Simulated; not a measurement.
# Angle-resolved view of monolayer GeSe, strain +1 %, part 3 of 3

Wanted: the bands by layer, the work function or ionisation potential, and valence spectra of monolayer GeSe, strain +1 %.

DFT, PBEsol, plane-wave PAW, scalar-relativistic; PAW set soft_1.

So far, gap on the k-mesh (eV): step 2 (relaxation) 1.33.

## 3. Layer-resolved bands, DOS and potential (continued)

The intensity has structure finer than the step of the table below, so its rows give means over 2 eV, whole bins alone (the curve runs from -26.3 to 1.42 eV). Peaks (eV: height): Ge K-beta valence -13.0: 22.5, -3.1: 100.0; Ge K-beta valence, E along x -12.9: 23.4, -3.1: 103; Ge K-beta valence, E along y -13.0: 22.2, -3.2: 95.9; Ge K-beta valence, E along z -12.9: 22.0, -3.0: 101; Ge L3-N1 -7.8: 99.9, -0.9: 31.4.

Shapes are the site's partial DOS without matrix elements, which overweights lines from ligand s bands. Intensity against emission energy less the core level's binding energy, zero at the valence-band maximum; means over each step; 7 of 10 lines; values in % of the unpolarised maximum:

| emission energy less the core level's binding energy (eV) | Ge K-beta valence | Ge K-beta valence, E along x | Ge K-beta valence, E along y | Ge K-beta valence, E along z | Ge L3-N1 | Se K-beta valence | Se K-beta valence, E along x |
| --- | --- | --- | --- | --- | --- | --- | --- |
| -24 | 0.800 | 0.793 | 0.814 | 0.793 | 0.280 | 0.800 | 0.788 |
| -22 | 1.04 | 1.03 | 1.06 | 1.03 | 0.377 | 0.873 | 0.862 |
| -20 | 1.48 | 1.47 | 1.51 | 1.47 | 0.547 | 1.06 | 1.05 |
| -18 | 2.43 | 2.41 | 2.47 | 2.41 | 0.906 | 1.40 | 1.38 |
| -16 | 5.31 | 5.24 | 5.41 | 5.29 | 2.16 | 2.02 | 1.99 |
| -14 | 16.0 | 16.0 | 16.2 | 15.7 | 9.45 | 3.31 | 3.24 |
| -12 | 16.9 | 17.8 | 16.2 | 16.6 | 7.75 | 4.95 | 4.98 |
| -10 | 8.74 | 9.04 | 8.90 | 8.29 | 11.8 | 9.82 | 10.2 |
| -8 | 12.3 | 12.7 | 13.4 | 10.8 | 71.9 | 23.2 | 24.0 |
| -6 | 26.9 | 29.6 | 29.5 | 21.5 | 28.1 | 32.1 | 32.6 |
| -4 | 80.1 | 85.1 | 81.4 | 73.8 | 11.5 | 72.7 | 71.9 |
| -2 | 91.2 | 82.2 | 91.2 | 100 | 17.4 | 94.4 | 91.6 |
| 0 | 46.9 | 30.8 | 51.3 | 58.7 | 16.5 | 50.6 | 46.8 |

The broadened DOS, unweighted empty DOS by E, zero at the valence-band maximum; read off at these points:

E (eV), broadened DOS, unweighted empty DOS (states/eV/cell) and a bar:
```
    -0.93       0.00 
    -0.83       0.00 
    -0.63       0.00 
    -0.53       0.00 
    -0.33       0.00 
    -0.23       0.00 
    -0.13       0.00 
    -0.03       0.00 
     0.07       0.00 
     0.17       0.00 
     0.37       0.00 
     0.47       0.00 
     0.57       0.00 
     0.77       0.03 
     0.87       0.07 #
     1.07       0.23 ##
     1.17       0.37 ###
     1.27       0.55 ####
     1.47       1.13 #########
     1.57       1.55 ############
     1.77       2.68 ####################
     1.87       3.22 ########################
     2.07       3.65 ############################
     2.17       3.47 ##########################
     2.27       3.14 ########################
     2.47       2.61 ####################
     2.57       2.57 ###################
     2.77       2.87 ######################
     2.87       3.11 ########################
     2.97       3.40 ##########################
     3.17       3.93 ##############################
     3.27       3.97 ##############################
     3.47       3.51 ###########################
     3.57       3.22 ########################
     3.67       3.02 #######################
     3.87       2.95 ######################
     3.97       2.99 #######################
     4.17       3.05 #######################
     4.27       3.02 #######################
```

The spectra weight each projected shell by its atomic cross section (Dirac–Hartree–Slater) and angular factor, for linear light with the analyser at 10° from the polarisation. Broadening, on top of any smearing of the DOS itself: a Gaussian of 0.45 eV and a Lorentzian of 0.05 eV plus 0.05 times the binding energy (full widths), Fermi edge at 20 K. Each atom is damped by exp[−depth/(λ cos θ)], θ = 60° from the normal, λ from the universal curve. Curves are cut 10 eV under the photon energy, above any shell that the free atom's threshold puts out of reach, or at the lower edge of the window: 11.2 eV at 21.2 eV, 26.3 eV at 60 eV, 26.3 eV at 1486.7 eV and 26.3 eV at 8047.8 eV. Dipole terms alone, which is rough above 3 keV; no background, satellites or final-state effects.

How the area divides among the shells (%):

| shell | 21.2 eV | 60 eV | 1486.7 eV | 8047.8 eV |
| --- | --- | --- | --- | --- |
| Ge 4s | 0.0 | 8.3 | 7.2 | 28.8 |
| Ge 4p | 12.9 | 0.8 | 3.2 | 3.3 |
| Ge 3d | 0.0 | 77.1 | 66.2 | 10.1 |
| Se 4s | 0.0 | 9.6 | 10.0 | 42.1 |
| Se 4p | 87.1 | 4.1 | 13.4 | 15.7 |

Regions along c: top from 10.1 to 14.1 Å, middle from 8.3 to 9.5 Å. The top region's edge passes close to a layer, so the weights are only a guide.

States with weight above 0.08 nearest the zero at X of the zone, within the window kept, -7.3 to 3.4 eV (levels that the program groups as degenerate share a row):

| E (eV) | weight, total | weight, top | weight, middle |
| --- | --- | --- | --- |
| -2.91 | 2.00 | 0.49 | 0.54 |
| -2.24 | 2.00 | 0.49 | 0.38 |
| -0.97 | 2.00 | 0.53 | 0.37 |
| 1.44 | 2.00 | 0.54 | 0.24 |
| 2.01 | 2.00 | 0.51 | 0.27 |
| 3.31 | 2.00 | 0.62 | 0.27 |

States with weight above 0.08 nearest the zero at Γ of the zone, within the window kept, -7.3 to 3.4 eV (levels that the program groups as degenerate share a row):

| E (eV) | weight, total | weight, top | weight, middle |
| --- | --- | --- | --- |
| -5.74 | 1.00 | 0.27 | 0.19 |
| -3.94 | 1.00 | 0.32 | 0.21 |
| -3.54 | 1.00 | 0.21 | 0.22 |
| -2.92 | 1.00 | 0.20 | 0.20 |
| -1.76 | 1.00 | 0.30 | 0.07 |
| -1.51 | 1.00 | 0.27 | 0.07 |
| -0.48 | 1.00 | 0.33 | 0.19 |
| 1.69 | 1.00 | 0.33 | 0.17 |
| 2.72 | 1.00 | 0.20 | 0.24 |
| 3.41 | 1.00 | 0.24 | 0.16 |

States with weight above 0.08 nearest the zero at Y of the zone, within the window kept, -7.3 to 3.4 eV (levels that the program groups as degenerate share a row):

| E (eV) | weight, total | weight, top | weight, middle |
| --- | --- | --- | --- |
| -2.65 | 2.00 | 0.61 | 0.54 |
| -1.82 | 2.00 | 0.45 | 0.30 |
| -0.30 | 2.00 | 0.44 | 0.44 |
| 1.82 | 2.00 | 0.57 | 0.18 |
| 2.82 | 2.00 | 0.50 | 0.27 |
| 3.13 | 2.00 | 0.63 | 0.28 |

States with weight above 0.08 nearest the zero at S of the zone, within the window kept, -7.3 to 3.4 eV (levels that the program groups as degenerate share a row):

| E (eV) | weight, total | weight, top | weight, middle |
| --- | --- | --- | --- |
| -4.71 | 2.00 | 0.43 | 0.44 |
| -3.62 | 2.00 | 0.55 | 0.25 |
| -1.56 | 2.00 | 0.67 | 0.37 |
| 3.29 | 2.00 | 0.58 | 0.43 |

The largest force component on a free atom is 0.020 eV/Å, so the atoms are at rest for these settings too.

## 4. What came out

| Quantity | Value |
| --- | --- |
| ionisation potential | 4.61 eV |
| electron affinity (Kohn–Sham) | 3.58 eV |

The valence top of monolayer GeSe, strain +1 % lies 4.61 eV below the vacuum and the lowest empty level 3.58 eV. The gap on the path is indirect, from a point between Γ and Y to a point between X and Γ. At 21.2 eV the valence spectrum has its highest listed peaks within 10.8 eV at 0.7 eV (Se 4p), 2.2 eV (Se 4p), 3.4 eV (Se 4p) and 7.9 eV (Se 4p). At 1486.7 eV the valence spectrum has its highest listed peaks within 13 eV at 0.7 eV (Se 4p), 2.2 eV (Se 4p), 3.4 eV (Se 4p), 7.8 eV (Ge 4s) and 12.8 eV (Se 4s), and the deeper Ge 3d line at 24.4 eV is higher still (without the spin–orbit splitting that a measurement shows). The shell named is the one with most of the intensity, cross sections included, not always the one with most states there. In the main run, from 1486.7 eV towards hard X-rays the Se 4s share grows by 32 points, as its cross section falls more slowly with photon energy than those of the shells it gains on. The strain counts from the parent's lattice, not from this functional's own. Where the k-mesh misses a band edge that the path finds, ionisation potential and affinity are moved to the path's edges (step: bands). Semilocal functionals put filled localised shells such as Ge 3d too near the top of the filled states. The affinity uses the Kohn–Sham gap, which is too small, so the true affinity is lower and the true ionisation potential usually higher.

Measured cost of the runs behind these results (GeSe, 4 atoms, cutoff 420 eV), all on 4 threads of Intel Xeon Platinum 8375C at 2.90GHz (Ice Lake), shared host:

| run | level | k-mesh | wall time |
| --- | --- | --- | --- |
| relaxation of atoms | PBEsol+D3(BJ) | 6×6×1 | 10 s |
| SCF, states at listed k-points and DOS | PBEsol | 8×6×1 | 11 s |

[Logs are printed without paths, hosts, clocks, repeated set-up lines and the standing remarks that a program may print on its own settings, such as how far it seeks lower states.]

[Hosts, paths, dates, database ids (printed as entryN), source tags and the programs' standing remarks are cut or masked in the printed files.]

[Maps of the electrostatic potential energy from the program leave out the sawtooth potential of an applied field or a dipole correction, so their vacuum need not be flat; work functions include it.]
